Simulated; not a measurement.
# F_N in AlN (F-43m), charge −1, part 2 of 2

How does the lattice of AlN (F-43m) respond to F_N at charge −1, and which states lie at the filling edge? The model is a cell of 54 host atoms with 1 N taken out and 1 F put in.

Plane-wave PAW DFT, r2SCAN; relaxation and single points of a defect supercell at fixed charge in a uniform background.

So far: The structure; Relaxation, r2SCAN.

## Step 3: Single point

Level of this step: plane-wave PAW DFT, r2SCAN; single point of a charged defect supercell on the structure relaxed with r2SCAN.

Defect states can disperse in a cell of this size, so the energy is taken again at a 2×2×2 shifted mesh, on the relaxed structure. This run also reports how far each state near the gap is spread, and the spin density at the nuclei.

The sampling is now a 2×2×2 shifted mesh.

Input file qm1_M1.point/input.yaml:

```yaml
crystal:
  checkpoint: "../qm1_M1.relax.run"
  host: checkpoint
total_charge: -1
basis:
  ecutwfc: 500
  xc_grid: 2
hamiltonian:
  xc: r2scan
kpoints:
  mp_grid: { grid: [2, 2, 2], shift: [0.5, 0.5, 0.5] }
magnetization:
  spin_polarized: true
  initial_magnetization: 1
  spin_locking: { lock_magnetization: hard }
scf:
  occupations: { method: fermi_dirac, width: 0.01 }
  max_iter: 80
output:
  forces: true
  eigenvalues: true
  charged_corrections:
    epsilon: 4.64
    static_epsilon: 8.52
    defect_position: [0.416667, 0.416667, 0.416667]
  eigenstates: { localisation: true }
  populations: true
  efg: {}
checkpoint:
  read: "../qm1_M1.relax.run"
  write: "../qm1_M1.point.run"
  compress: false
  write_wavefunctions: false
  write_every: 100000
```

Started as:

```console
dft run input.yaml --threads 4 --pin off --max-ram 7536MiB --backend cpu --events-out ev --progress --plain --runs-dir out
```

Numbers of over 12 decimals in the logs are rounded to 6 here.

Output:

```text
[...]
crystal.checkpoint: the structure is that of <dir>, a `relax` run, at its step 21: its result, under r2scan at a charge of -1 e; 54 atoms read, 0 with a starting moment; crystal.structure_sha256 for this input is
[...]
Crystal: 54 atoms, lattice volume = 563.217 Å³
Basis set: ecut = 500 eV, 14331 PW (Γ), exchange–correlation on 144×144×144 points (8 copies of the dense FFT grid, shifted against one another)
Bands: 164, of which v1, the nominal top of the filled ones, is band 110 counted from 1 (109 counted from 0)
Symmetry: 1 space group operations
[...]
k-points: 4 of 8 (time reversal used)
[...]
Stability of the state it starts from, as read at its close in the collinear treatment: not read, because the mixer in use, unlike msr1, does not test its closes by its own steps (another_mixer); its run was given moments
Starting moments: Σ|m| = 1 μB on 54 of 54 sites; this step starts from the density that it was given
[...]
SCF iter  11: F=-25476.551422 eV  HF=-25476.551422 eV  |F-HF|=1.68e-9  |Δ(HF+E_count)|=   2.08e-8  Δρ=8.42e-7 (↑8.42e-7 ↓8.28e-7)  dr2=1.19e-8  dr2_τ=1.14e-10  dr2_m=2.69e-10  M=1.000 μB ∫|m|=1.238 μB  ethr=2.63e-11  ⟨swp⟩=3.8  Hψ=3122  notcnv=0
SCF 1 converged in 11 iterations: F = -25476.551422 eV  dr2 = 1.19e-8
[...]
this state was not tested for a lower state beside it, because the mixer in use, unlike msr1, does not test its closes by its own steps (another_mixer; see scf.mixing.algorithm and scf.lower_state_search)
SCF converged after 11 iterations
Magnetization: 1.0000 μB (110.0000 up, 109.0000 down)
Absolute magnetization: 1.2460 μB (∫|ρ↑−ρ↓|, with the PAW one-centre terms)
[...]
Per-site moments (μB) at R_I (Å): [(0.000219883, 0.778546), (0.000301249, 0.773753), (-0.000117783, 0.765530), [... 51 left out ...]
Free energy (F): -25476.551422 eV
[...]
Internal energy: -25476.551422 eV  (E = F + TS)
E sigma→0 (E₀):  -25476.551422 eV
Fermi energy:    10.644990 (↑ 10.644991, ↓ 9.627385) eV
[...]
--- Forces (eV/Å), atoms counted from 1 ---
  atom   1  Al     0.04423683     0.04091601     0.04421797
  atom   2  N     -0.02999023    -0.00621044    -0.03744485
  [... 7 atoms left out ...]
  atom  10  N     -0.07229270    -0.05258004    -0.02890220
  [... 5 atoms left out ...]
  atom  16  N     -0.01355266    -0.06695319     0.07040478
  [... 5 atoms left out ...]
  atom  22  N     -0.00164584    -0.04878016     0.00914220
  [... 3 atoms left out ...]
  atom  26  N     -0.03681105    -0.03352349    -0.06196477
  atom  27  Al     0.18128889     0.04321939     0.13486907
  atom  28  F     -0.05831507    -0.05430662    -0.02536759
  atom  29  Al     0.03900040    -0.10231654    -0.00519005
  [... 3 atoms left out ...]
  atom  33  Al    -0.04496350    -0.08295445    -0.21562637
  atom  34  N     -0.14368537    -0.00657436    -0.03814279
  [... 10 atoms left out ...]
  atom  45  Al    -0.10234044     0.00915247    -0.06323016
  [... 9 atoms left out ...]
  max |Σ_I F_I| component: 3.95e-2 eV/Å
--- PAW observables at the nuclei: V_zz in 10²¹ V/m², potentials from the cell's mean, atoms counted from 1 ---
  [... 18 lines on atoms farther from the defect left out ...]
  atom  10  N  V_zz =    -0.697435   η = 0.0447   by run symmetry: allowed
            electrostatic potential = -516.779827 V   contact ρ = 1409.178831 e/Å³   contact ρ_s (e/Å³): all electrons +0.276728, valence +0.302425
  [... 10 lines on atoms farther from the defect left out ...]
  atom  16  N  V_zz =    +0.527767   η = 0.1673   by run symmetry: allowed
[...]
atom  22  N  V_zz =    +0.582198   η = 0.5016   by run symmetry: allowed
[...]
atom  26  N  V_zz =    +0.373626   η = 0.2969   by run symmetry: allowed
[...]
atom  27  Al V_zz =    +0.816195   η = 0.8774   by run symmetry: allowed
[...]
atom  28  F  V_zz =    -4.920766   η = 0.5272   by run symmetry: allowed
[...]
atom  29  Al V_zz =    +3.326199   η = 0.6033   by run symmetry: allowed
[...]
atom  33  Al V_zz =    +0.965781   η = 0.6198   by run symmetry: allowed
[...]
atom  34  N  V_zz =    +0.585958   η = 0.6056   by run symmetry: allowed
[...]
atom  45  Al V_zz =    +2.890432   η = 0.7574   by run symmetry: allowed
[...]
--- Charged-cell corrections in eV (Makov–Payne, q = -1.000 e, ε = 4.640 of the electrons, 8.520 with the ions) ---
[...]
E_corr1          = +0.542689  (monopole, q²α_M/2εL)
  F Makov-Payne    = n/a  (the rows are of the electrons' constant alone; dft place-levels tells what screens the charge)
[...]
--- Band table (eV; the first three rows and the last of 8) ---
[...]
[... further k-points left out ...]
--- Löwdin populations: 54 sites ---
  site symbol       q [e]    m [muB]
     0     Al      1.8762     0.0012
     1      N      6.0747     0.0007
  [... 7 atoms left out ...]
     9      N      6.0764     0.0308
  [... 5 atoms left out ...]
    15      N      6.0506    -0.0041
  [... 5 atoms left out ...]
    21      N      6.0568     0.0240
  [... 3 atoms left out ...]
    25      N      6.0555    -0.0083
    26     Al      2.2388     0.1049
    27      F      7.4472     0.0078
    28     Al      1.9984     0.1607
  [... 3 atoms left out ...]
    32     Al      2.2539     0.1109
    33      N      6.0581     0.0315
  [... 10 atoms left out ...]
    44     Al      2.0302     0.1818
  [... 9 atoms left out ...]
  spilling = 0.008694 (of n_electrons = 219.000000)
```

The job ended after 1.9 min (4 threads of Arm Neoverse V1, shared host; peak memory 3 GiB; 7.3 min of CPU time).

Under r2SCAN at a 2×2×2 shifted mesh the largest force component on this structure is 0.22 eV/Å, so it isn't at rest in these settings.

From eigenstates.tsv, first k-point; energies on the run's zero. The participation number counts the atoms that a state is spread over, of 54; bands count from 0.

```tsv
spin	band	energy (eV)	occupation	participation	largest share on	share
down	103	6.402	1.00	26.3	N24	0.08
down	104	6.457	1.00	26.5	N40	0.08
down	105	6.497	1.00	27.1	N40	0.08
down	106	6.653	1.00	25.9	N40	0.07
down	107	6.698	1.00	27.0	N30	0.07
down	108	7.927	1.00	9.4	Al33	0.20
down	109	11.476	0.00	22.2	Al33	0.13
down	110	11.736	0.00	22.1	Al45	0.11
down	111	11.878	0.00	42.4	Al27	0.07
down	112	11.926	0.00	47.5	Al27	0.03
down	113	11.994	0.00	42.5	Al45	0.06
up	104	6.441	1.00	25.7	N40	0.09
up	105	6.484	1.00	27.2	N40	0.08
up	106	6.640	1.00	25.8	N40	0.07
up	107	6.688	1.00	26.5	N30	0.08
up	108	7.611	1.00	11.2	Al33	0.18
up	109	10.303	1.00	13.7	Al45	0.13
up	110	11.533	0.00	26.3	Al27	0.11
up	111	11.684	0.00	25.0	Al29	0.11
up	112	11.898	0.00	43.7	Al27	0.05
up	113	11.938	0.00	47.1	Al11	0.03
up	114	12.346	0.00	43.3	Al33	0.06
```

Under r2SCAN at the first k-point of a 2×2×2 shifted mesh, the highest filled state is spin up, spread over 14 of 54 atoms, and the lowest empty one, 1.17 eV above it, is spin down, spread over 22 of 54 atoms.

Valence electrons by atom (Löwdin), nearest atoms first, with the excess over far atoms of the same element, which can also hold differences between inequivalent host sites (the log counts sites from 0):

```tsv
atom	distance from the centre (Å)	electrons	excess
F28	1.72	7.447	-
Al33	1.81	2.254	0.370
Al27	1.83	2.239	0.355
Al45	1.97	2.030	0.146
Al29	1.99	1.998	0.115
N16	3.05	6.051	-0.020
N26	3.06	6.055	-0.015
N22	3.09	6.057	-0.014
```

The atoms' spheres hold 0.28 of the 1 μB, none over 0.04 μB.

Isotropic hyperfine couplings from the contact spin densities (Fermi contact term with core polarisation, no dipolar part), the largest:

```tsv
atom	isotope	distance from the centre (Å)	contact spin density (e/Å³)	A (MHz)
Al45	27Al	1.97	0.957	165.3
Al29	27Al	1.99	0.797	137.7
Al27	27Al	1.83	0.580	100.1
Al33	27Al	1.81	0.372	64.2
F28	19F	1.72	0.0449	28.0
Al7	27Al	4.75	0.123	21.2
N44	14N	3.16	0.428	20.5
N12	14N	3.13	0.368	17.6
Al21	27Al	4.76	0.0967	16.7
N34	14N	3.10	0.337	16.1
```

From the caveats of place-levels on the r2SCAN run of this state at a 2×2×2 shifted mesh, each cut to its opening words:

- charge −1 (1 μB): its alignment with the host at atomic sites is doubtful: the mean over the far sites moves by +0.0979 eV from their farther parts to their nearer, more than [...]
- charge −1 (1 μB): flagged: stability check not made

## Step 4: Outcome

| Property | Result |
| --- | --- |
| charge | −1 |
| total moment | 1.00 μB, locked in the input |
| energy gained in the first finished relaxation of this state as set up | 3.90 eV, from the randomly displaced start |
| largest displacement from the ideal sites | 1.72 Å |
| neighbours of F28 | Al 1.78, Al 1.78, Al 2.08, Al 2.13, N 2.33, N 2.35, N 2.35, N 2.37 Å |
| move of F28 off its site | 1.72 Å |
| highest filled state at the first k-point | spin up, spread over 14 of 54 atoms |
| lowest empty state at the first k-point | 1.17 eV above it, spin down, spread over 22 of 54 atoms |

In words: At charge −1 the cell relaxes by 3.90 eV from its start (a figure that depends in part on that start) in its first finished relaxation; after the last one (r2SCAN) atoms stand up to 1.72 Å from the ideal sites; at the first k-point the highest filled state is spread over 14 of 54 atoms and the lowest empty one lies 1.17 eV above it. place-levels (r2SCAN) holds charge −1 at 1 μB, and puts (0/−1) at 4.45 eV above the valence top, with a gap of 3.93 eV. The energy fell by 3.898 eV from the randomly displaced start; against the sites as typed, F28 ends farthest off, by 1.72 Å, once the mean shift is taken out. F28 ends 1.72 Å from where it was put, so the defect's name tells the start alone. Against a neutral run at the same places, place-levels reads the difference in charge as narrow (1.24 Å where it is widest against the cell, wide from 1.31 Å); the carrier so read can be that of either run. Limits: r2SCAN makes the gap too small and tends to spread out bound carriers; force components of up to 0.22 eV/Å remain in a run at the final settings.

[Logs are printed without paths, hosts, clocks, repeated set-up lines and the standing remarks that a program may print on its own settings, such as how far it seeks lower states.]

[Hosts, paths, dates, database ids (printed as entryN), source tags and the programs' standing remarks are cut or masked in the printed files.]

[A defect's name tells the site on which it was built; relaxed atoms can leave that site.]

[For some hosts the program warned that the k-mesh of the response run may be too coarse for force constants and the static dielectric constant; such warnings are not shown here.]
